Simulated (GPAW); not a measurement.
## Core-hole calculation of the C K edge in C on a Si site in ScSi2

What would an atomic-resolution core-loss or X-ray measurement see at and around this defect? System: C on a Si site in ScSi2.

Program: GPAW 26.7.0. Level of theory: X-ray absorption from dipole matrix elements to empty bands, plane-wave PAW PBE. Results are calculated unless marked as measured.

Report form: the programs' logs are mostly left out.

## Step 1: Starting point

The cell holds 18 atoms: 6 Sc, 1 C and 11 Si. Cell: a = 6.339 Å, b = 6.339 Å, c = 7.740 Å, α = 90.0°, β = 90.0°, γ = 60.0°. It derives from ScSi2. C on a Si site, neutral, in a 18-site supercell of ScSi2.

Structure file:

```
Sc C Si
1.0
    -5.49000    3.16965    0.00000
    -5.49000   -3.16965    0.00000
     0.00000    0.00000    7.74000
Sc C Si
6 1 11
Direct
  0.00000 0.00000 0.00000
  0.33333 0.33333 0.00000
  0.00000 0.00000 0.50000
  0.66667 0.66667 0.00000
  0.33333 0.33333 0.50000
  0.66667 0.66667 0.50000
  0.00000 0.66667 0.25000
  0.33333 0.00000 0.25000
  0.00000 0.66667 0.75000
  0.66667 0.33333 0.25000
  0.33333 0.00000 0.75000
  0.66667 0.33333 0.75000
  0.33333 0.66667 0.25000
  0.66667 0.00000 0.25000
  0.33333 0.66667 0.75000
  0.00000 0.33333 0.25000
  0.66667 0.00000 0.75000
  0.00000 0.33333 0.75000
```

## Step 2: Relaxation

Bond lengths around the absorber set the edge shape, so the atoms are relaxed before any spectrum.

File relax.py:

```python
import numpy as np
from ase import Atoms
from ase.parallel import parprint, paropen
from gpaw import GPAW, PW, FermiDirac, Mixer, MixerDif, setup_paths
from ase.optimize import BFGS

atoms = Atoms('Sc6CSi11',
    cell=[[-5.49, 3.16965298, 0],
     [-5.49, -3.16965298, 0],
     [0, 0, 7.74]],
    scaled_positions=[[0, 0, 0],
     [0.3333333, 0.3333333, 0],
     [0, 0, 0.5],
     [0.6666667, 0.6666667, 0],
     [0.3333333, 0.3333333, 0.5],
     [0.6666667, 0.6666667, 0.5],
     [0, 0.6666667, 0.25],
     [0.3333333, 0, 0.25],
     [0, 0.6666667, 0.75],
     [0.6666667, 0.3333333, 0.25],
     [0.3333333, 0, 0.75],
     [0.6666667, 0.3333333, 0.75],
     [0.3333333, 0.6666667, 0.25],
     [0.6666667, 0, 0.25],
     [0.3333333, 0.6666667, 0.75],
     [0, 0.3333333, 0.25],
     [0.6666667, 0, 0.75],
     [0, 0.3333333, 0.75]],
    pbc=True)
atoms.calc = GPAW(legacy_gpaw=True, mode=PW(400, force_complex_dtype=True), xc='PBE', setups={},
    kpts={'size': (3, 3, 2), 'gamma': True}, occupations=FermiDirac(0.08),
    charge=0, mixer=Mixer(0.1, 5, 50), maxiter=150,
    convergence={'density': 0.0001, 'eigenstates': 1e-6}, txt='relax.txt')
steps = []
opt = BFGS(atoms, logfile='-')
opt.attach(lambda: steps.append([atoms.get_potential_energy(), float(np.linalg.norm(atoms.get_forces(), axis=1).max())]))
done = opt.run(fmax=0.06, steps=35)
out = dict(done=bool(done), steps=steps, frac=atoms.get_scaled_positions().tolist())
import json
with paropen('out.json', 'w') as f:
    json.dump(out, f)
```

Started as:

```
OMP_NUM_THREADS=1 mpirun -n 4 gpaw python relax.py
```

The job ended after 4.1 min (4 MPI ranks of AMD EPYC 7R43, shared host; peak memory 0.26 GiB; 17 min of CPU time).

In 7 steps the energy fell by 1662 meV (energies extrapolated to zero smearing) and the largest force to 0.030 eV/Å. Atom 16 (Si; the text counts from 1, the script from 0) is among those that moved most, by 0.25 Å.

## Step 3: The field without a hole

A plain self-consistent run shows whether there is a gap, which decides the set-up of the core-hole run.

File scf.py:

```python
import numpy as np
from ase import Atoms
from ase.parallel import parprint, paropen
from gpaw import GPAW, PW, FermiDirac, Mixer, MixerDif, setup_paths
from gpaw.test import gen
setup_paths.insert(0, '.')
gen('C', name='nch1s', xcname='PBE', corehole=(1, 0, 0), write_xml=True)
from gpaw.mpi import world
world.barrier()

atoms = Atoms('Sc6CSi11',
    cell=[[-5.49, 3.16965298, 0],
     [-5.49, -3.16965298, 0],
     [0, 0, 7.74]],
    scaled_positions=[[0.9999994, 0.0103195, 0.9956877],
     [0.343654, 0.3230124, 0.9956876],
     [0.9999994, 0.0103195, 0.5043123],
     [0.6563473, 0.6666667, 0.9956881],
     [0.343654, 0.3230124, 0.5043124],
     [0.6563473, 0.6666667, 0.5043119],
     [0.9999983, 0.6666686, 0.25],
     [0.3333336, 0.0000002, 0.25],
     [0.0000003, 0.6666663, 0.75],
     [0.666667, 0.3333325, 0.25],
     [0.3333329, 0.9999999, 0.75],
     [0.6666667, 0.3333337, 0.75],
     [0.2933958, 0.666667, 0.25],
     [0.706604, 0.9600628, 0.25],
     [0.3336754, 0.6666664, 0.75],
     [0.9999994, 0.3732713, 0.25],
     [0.6663252, 0.0003416, 0.75],
     [0, 0.3329915, 0.75]],
    pbc=True)
atoms.calc = calc = GPAW(legacy_gpaw=True, mode=PW(400, force_complex_dtype=True), xc='PBE', setups={6: 'nch1s'},
    kpts={'size': (5, 5, 4), 'gamma': True}, occupations=FermiDirac(0.05),
    charge=0, mixer=Mixer(0.1, 5, 50), maxiter=150,
    convergence={'density': 0.0001, 'eigenstates': 1e-6}, txt='scf.txt')
energy = atoms.get_potential_energy() + calc.get_reference_energy()
ef = calc.get_fermi_level()
out = dict(energy=energy, fermi=ef, forces=atoms.get_forces().tolist())
parprint(f'all-electron energy {energy:.4f} eV, Fermi level {ef:.4f} eV')
ev = np.array([[calc.get_eigenvalues(k, s) for k in range(len(calc.get_ibz_k_points()))] for s in range(calc.get_number_of_spins())])
out['homo'], out['lumo'], out['counts'] = ev[ev < ef].max(), ev[ev > ef].min(), sorted(set((ev < ef).sum((0, 2)).tolist()))
out['filled'] = (ev[:, 0] < ef).sum(1).tolist()
import json
with paropen('out.json', 'w') as f:
    json.dump(out, f)
```

Started as:

```
OMP_NUM_THREADS=1 mpirun -n 4 gpaw python scf.py
```

Run time: 3.4 min. Hardware: 4 MPI ranks; peak memory 0.4 GiB; 14 min of CPU time.

The mesh shows no gap, so the system is treated as a metal and the core electron is put at the Fermi level (neutral cell).

## Step 4: Reference energy of the cell

The photon energy needs a difference of total energies, so the cell and mesh of the coming hole run are first run without a hole.

scf.py, as its differences from that of step 3:

```diff
@@ -34,3 +34,3 @@
 atoms.calc = calc = GPAW(legacy_gpaw=True, mode=PW(400, force_complex_dtype=True), xc='PBE', setups={6: 'nch1s'},
-    kpts={'size': (5, 5, 4), 'gamma': True}, occupations=FermiDirac(0.05),
+    kpts={'size': (3, 3, 2), 'gamma': True}, occupations=FermiDirac(0.1),
     charge=0, mixer=Mixer(0.1, 5, 50), maxiter=150,
```

Wall time 54 s (4 MPI ranks); peak memory 0.26 GiB; 3.6 min of CPU time.

Reference energy: -212609.973 eV with the cores included.

## Step 5: Spectrum with XCH, C atom 7

The holes are 6.3 Å apart. In GPAW the data set carries the hole's charge, so charge=0 means a charged cell and charge=-1 a neutral one. The excited electron is kept in the cell, where it fills the lowest empty states and screens the hole. After the field has converged, empty bands are computed with the density fixed and the dipole matrix elements are summed.

The absorber has 3 Si at 1.86 Å (trigonal planar; the defect atom itself).

File xas.py:

```python
import numpy as np
from ase import Atoms
from ase.parallel import parprint, paropen
from gpaw import GPAW, PW, FermiDirac, Mixer, MixerDif, setup_paths
from gpaw.test import gen
setup_paths.insert(0, '.')
gen('C', name='fch1s', xcname='PBE', corehole=(1, 0, 1), write_xml=True)
from gpaw.mpi import world
world.barrier()

atoms = Atoms('Sc6CSi11',
    cell=[[-5.49, 3.16965298, 0],
     [-5.49, -3.16965298, 0],
     [0, 0, 7.74]],
    scaled_positions=[[0.9999994, 0.0103195, 0.9956877],
     [0.343654, 0.3230124, 0.9956876],
     [0.9999994, 0.0103195, 0.5043123],
     [0.6563473, 0.6666667, 0.9956881],
     [0.343654, 0.3230124, 0.5043124],
     [0.6563473, 0.6666667, 0.5043119],
     [0.9999983, 0.6666686, 0.25],
     [0.3333336, 0.0000002, 0.25],
     [0.0000003, 0.6666663, 0.75],
     [0.666667, 0.3333325, 0.25],
     [0.3333329, 0.9999999, 0.75],
     [0.6666667, 0.3333337, 0.75],
     [0.2933958, 0.666667, 0.25],
     [0.706604, 0.9600628, 0.25],
     [0.3336754, 0.6666664, 0.75],
     [0.9999994, 0.3732713, 0.25],
     [0.6663252, 0.0003416, 0.75],
     [0, 0.3329915, 0.75]],
    pbc=True)
atoms.calc = calc = GPAW(legacy_gpaw=True, mode=PW(400, force_complex_dtype=True), xc='PBE', setups={6: 'fch1s'},
    kpts={'size': (3, 3, 2), 'gamma': True}, occupations=FermiDirac(0.1),
    charge=-1, mixer=Mixer(0.1, 5, 50), maxiter=150,
    convergence={'density': 0.0001, 'eigenstates': 1e-6}, txt='scf.txt')
energy = atoms.get_potential_energy() + calc.get_reference_energy()
ef = calc.get_fermi_level()
out = dict(energy=energy, fermi=ef, forces=atoms.get_forces().tolist())
parprint(f'all-electron energy {energy:.4f} eV, Fermi level {ef:.4f} eV')
ev = np.array([[calc.get_eigenvalues(k, s) for k in range(len(calc.get_ibz_k_points()))] for s in range(calc.get_number_of_spins())])
out['homo'], out['lumo'], out['counts'] = ev[ev < ef].max(), ev[ev > ef].min(), sorted(set((ev < ef).sum((0, 2)).tolist()))
out['filled'] = (ev[:, 0] < ef).sum(1).tolist()

from ase.units import Ha
from gpaw.xas import dipole_matrix_elements
nb = int(calc.get_number_of_electrons() / 2) + 157
top, nb = nb, nb + 8 + nb // 12
nscf = calc.fixed_density(kpts={'size': (4, 4, 3), 'gamma': True}, nbands=nb,
    convergence={'bands': top, 'eigenstates': 5e-3}, maxiter=60, txt='nscf.txt')
cell = atoms.cell.array
ops = [cell.T @ U.T @ np.linalg.inv(cell.T) for U in nscf.wfs.kd.symmetry.op_scc]
E = np.arange(-6, 28, 0.1)
fwhm = np.interp(E, [4, 25], [0.9, 3.5])
Y, X, zero, highest = 0, 0, 1e9, 1e9
for spin in range(nscf.get_number_of_spins()):
    wfs = nscf.wfs
    mine = wfs.bd.get_slice()  # this rank's bands
    A = dipole_matrix_elements(wfs.setups[6])
    eps = np.zeros((wfs.kd.nibzkpts, nb))
    d = np.zeros((3, A.shape[1], wfs.kd.nibzkpts, nb), complex)
    for kpt in wfs.kpt_u:
        if kpt.s == spin and 6 in kpt.P_ani:
            eps[kpt.k, mine] = kpt.eps_n * Ha
            d[:, :, kpt.k, mine] = (kpt.weight * wfs.nspins / 2) ** 0.5 * np.inner(A, kpt.P_ani[6])
    world.sum(eps)
    world.sum(d)
    T = np.einsum('amkn,bmkn->abkn', d, d.conj()).real
    T = sum(np.einsum('ai,ijkn,bj->abkn', R, T, R) for R in ops) / len(ops)
    empty = eps > ef
    zero, highest = min(zero, eps[empty].min()), min(highest, eps[:, top - 1].min())
    lines = [(eps, T, empty)] if spin == 0 else lines + [(eps, T, empty)]
for eps, T, empty in lines:
    f = np.einsum('aakn->akn', T).reshape(3, -1)
    x = eps.ravel() - zero
    w = np.interp(x, E, fwhm) / 2.35482
    g = np.exp(-0.5 * ((E[:, None] - x) / w) ** 2) / (w * (2 * np.pi) ** 0.5)
    Y = Y + (f * empty.ravel()) @ g.T
    X = X + (f * ~empty.ravel()) @ g.T
out.update(E=E.round(2).tolist(), xas=Y.tolist(), xes=X.tolist(), zero=zero, valid=highest - zero, nk=len(eps), nb=nb)
for i in range(0, len(E), 10):
    parprint(f'{E[i]:7.2f}', *(f'{v:10.3e}' for v in Y[:, i]))
import json
with paropen('out.json', 'w') as f:
    json.dump(out, f)
```

Started as:

```
OMP_NUM_THREADS=1 mpirun -n 4 gpaw python xas.py
```

The job ended after 3.4 min (4 MPI ranks; peak memory 0.52 GiB; 13 min of CPU time).

The C K spectrum, C atom 7, excited-electron core hole (neutral cell) (energy from the lowest empty level; intensity scaled to a mean of 1 over the first 20 eV):

```
E (eV)  isotropic  ε ∥ x  ε ∥ z
  -2.0       0.00   0.00   0.00
  -1.4       0.00   0.00   0.00
  -0.8       0.03   0.04   0.01
  -0.2       0.44   0.55   0.20
   0.4       1.17   1.43   0.66
   1.0       1.73   1.85   1.49
   1.6       1.99   1.72   2.54
   2.2       1.96   1.47   2.94
   2.8       1.61   1.13   2.57
   3.4       1.35   1.05   1.95
   4.0       1.43   1.52   1.24
   4.6       1.17   1.26   0.99
   5.2       0.71   0.78   0.56
   5.8       0.61   0.67   0.47
   6.4       0.76   0.87   0.52
   7.0       0.87   0.99   0.63
   7.6       0.78   0.81   0.70
   8.2       0.73   0.71   0.76
   8.8       0.80   0.78   0.86
   9.4       0.86   0.85   0.86
  10.0       0.89   0.96   0.76
  10.6       1.05   1.26   0.62
  11.2       1.22   1.57   0.51
  11.8       1.21   1.55   0.52
  12.4       1.04   1.24   0.65
  13.0       0.86   0.88   0.81
  13.6       0.73   0.64   0.90
  14.2       0.65   0.53   0.87
  14.8       0.65   0.56   0.81
  15.4       0.71   0.68   0.78
  16.0       0.79   0.80   0.77
  16.6       0.81   0.86   0.71
  17.2       0.79   0.86   0.64
  17.8       0.76   0.84   0.60
  18.4       0.76   0.84   0.62
  19.0       0.79   0.86   0.65
  19.6       0.83   0.90   0.68
  20.2       0.87   0.96   0.69
  20.8       0.91   1.02   0.68
  21.4       0.94   1.06   0.69
  22.0       0.95   1.07   0.70
  22.6       0.93   1.05   0.70
  23.2       0.90   1.01   0.69
  23.8       0.86   0.96   0.65
  24.4       0.80   0.90   0.61
  25.0       0.74   0.83   0.56
  25.6       0.68   0.75   0.52
```

Main maxima below 24 eV (height): 1.7 eV (2.00), 4.1 eV (1.43), 7.0 eV (0.87), 11.5 eV (1.24), 16.5 eV (0.81) and 21.9 eV (0.95). A K edge sees empty p states on the absorber.

The total-energy difference is 289.66 eV. One term is added: -6.71 eV, since the hole is spin-paired here and a spin-polarised one costs that much less in the free atom (computed apart). The photon energy is then 282.95 eV. The functional leaves an error of a few eV in such absolute values.

## Step 6: Cell without a hole, the energy reference

The absorbing element, whose data set is made anew, changes for the next run, so it gets a reference energy of its own.

scf.py, as its differences from that of step 4:

```diff
@@ -6,3 +6,3 @@
 setup_paths.insert(0, '.')
-gen('C', name='nch1s', xcname='PBE', corehole=(1, 0, 0), write_xml=True)
+gen('Si', name='nch1s', xcname='PBE', corehole=(1, 0, 0), write_xml=True)
 from gpaw.mpi import world
@@ -33,3 +33,3 @@
     pbc=True)
-atoms.calc = calc = GPAW(legacy_gpaw=True, mode=PW(400, force_complex_dtype=True), xc='PBE', setups={6: 'nch1s'},
+atoms.calc = calc = GPAW(legacy_gpaw=True, mode=PW(400, force_complex_dtype=True), xc='PBE', setups={13: 'nch1s'},
     kpts={'size': (3, 3, 2), 'gamma': True}, occupations=FermiDirac(0.1),
```

Started as:

```
OMP_NUM_THREADS=1 mpirun -n 4 gpaw python scf.py
```

Run time: 56 s. Hardware: 4 MPI ranks; peak memory 0.26 GiB; 3.7 min of CPU time.

Reference energy: -212609.973 eV with the cores included.

## Step 7: Spectrum with XCH, Si atom 14

The holes are 6.3 Å apart. The excited electron is kept in the cell, where it fills the lowest empty states and screens the hole. After the field has converged, empty bands are computed with the density fixed and the dipole matrix elements are summed.

The absorber has 1 C at 1.86 Å and 2 Si at 2.25 Å (distorted trigonal planar; 1.9 Å from the defect atom).

xas.py, as its differences from that of step 5:

```diff
@@ -6,3 +6,3 @@
 setup_paths.insert(0, '.')
-gen('C', name='fch1s', xcname='PBE', corehole=(1, 0, 1), write_xml=True)
+gen('Si', name='fch1s', xcname='PBE', corehole=(1, 0, 1), write_xml=True)
 from gpaw.mpi import world
@@ -33,3 +33,3 @@
     pbc=True)
-atoms.calc = calc = GPAW(legacy_gpaw=True, mode=PW(400, force_complex_dtype=True), xc='PBE', setups={6: 'fch1s'},
+atoms.calc = calc = GPAW(legacy_gpaw=True, mode=PW(400, force_complex_dtype=True), xc='PBE', setups={13: 'fch1s'},
     kpts={'size': (3, 3, 2), 'gamma': True}, occupations=FermiDirac(0.1),
@@ -59,3 +59,3 @@
     mine = wfs.bd.get_slice()  # this rank's bands
-    A = dipole_matrix_elements(wfs.setups[6])
+    A = dipole_matrix_elements(wfs.setups[13])
     eps = np.zeros((wfs.kd.nibzkpts, nb))
@@ -63,5 +63,5 @@
     for kpt in wfs.kpt_u:
-        if kpt.s == spin and 6 in kpt.P_ani:
+        if kpt.s == spin and 13 in kpt.P_ani:
             eps[kpt.k, mine] = kpt.eps_n * Ha
-            d[:, :, kpt.k, mine] = (kpt.weight * wfs.nspins / 2) ** 0.5 * np.inner(A, kpt.P_ani[6])
+            d[:, :, kpt.k, mine] = (kpt.weight * wfs.nspins / 2) ** 0.5 * np.inner(A, kpt.P_ani[13])
     world.sum(eps)
```

Started as:

```
OMP_NUM_THREADS=1 mpirun -n 4 gpaw python xas.py
```

Wall time 3.6 min (4 MPI ranks); peak memory 0.53 GiB.

The Si K spectrum, Si atom 14, excited-electron core hole (neutral cell) (energy from the lowest empty level; intensity scaled to a mean of 1 over the first 20 eV):

```csv
E (eV),isotropic,ε ∥ x,ε ∥ y,ε ∥ z
-2.00,0.00,0.00,0.00,0.00
-1.25,0.00,0.00,0.00,0.00
-0.50,0.11,0.13,0.06,0.14
0.25,0.62,0.89,0.42,0.56
1.00,0.84,1.24,0.76,0.51
1.75,0.92,1.08,0.78,0.89
2.50,0.97,1.09,0.89,0.92
3.25,1.20,1.14,0.87,1.59
4.00,1.34,1.33,0.78,1.91
4.75,1.27,1.33,0.79,1.69
5.50,1.23,1.41,1.07,1.22
6.25,1.13,0.91,1.39,1.10
7.00,1.20,0.67,1.70,1.23
7.75,1.20,0.81,1.66,1.13
8.50,1.01,0.86,1.40,0.79
9.25,0.92,1.02,1.09,0.65
10.00,1.08,1.27,1.13,0.83
10.75,1.32,1.46,1.54,0.96
11.50,1.30,1.35,1.62,0.94
12.25,1.08,1.12,1.30,0.82
13.00,0.87,0.87,1.04,0.71
13.75,0.73,0.61,0.92,0.67
14.50,0.73,0.51,0.95,0.72
15.25,0.83,0.58,1.15,0.77
16.00,0.92,0.70,1.31,0.75
16.75,0.90,0.76,1.26,0.69
17.50,0.83,0.81,1.06,0.62
18.25,0.79,0.85,0.90,0.61
19.00,0.79,0.89,0.84,0.64
19.75,0.83,0.92,0.86,0.71
20.50,0.87,0.94,0.92,0.76
21.25,0.90,0.96,0.97,0.77
22.00,0.90,0.98,0.97,0.74
22.75,0.88,1.00,0.91,0.72
23.50,0.87,1.00,0.84,0.75
24.25,0.88,1.00,0.78,0.84
25.00,0.90,1.01,0.74,0.95
```

Main maxima below 24 eV (height): 4.2 eV (1.35), 7.4 eV (1.23), 11.1 eV (1.35), 16.2 eV (0.93) and 21.5 eV (0.90). 

The total-energy difference is 1851.48 eV. One term is added: -14.97 eV, since the hole is spin-paired here and a spin-polarised one costs that much less in the free atom (computed apart). The photon energy is then 1836.51 eV. The tabulated edge of the element is 1839 eV. The functional leaves an error of a few eV in such absolute values.

[end of part 1 of 2]

[Logs are printed without paths, hosts, clocks, repeated set-up lines and the standing remarks that a program may print on its own settings, such as how far it seeks lower states.]

[Hosts, paths, dates, database ids (printed as entryN), source tags and the programs' standing remarks are cut or masked in the printed files.]

[Lists of maxima count a maximum above −3 eV only where it reaches 4 % of the highest in the window and stands out from its surroundings by 2 % of it (1.5 % where it reaches 55 %); shoulders and weaker maxima are passed over, and of the rest the first, up to two pre-edge ones and the few strongest are named.]
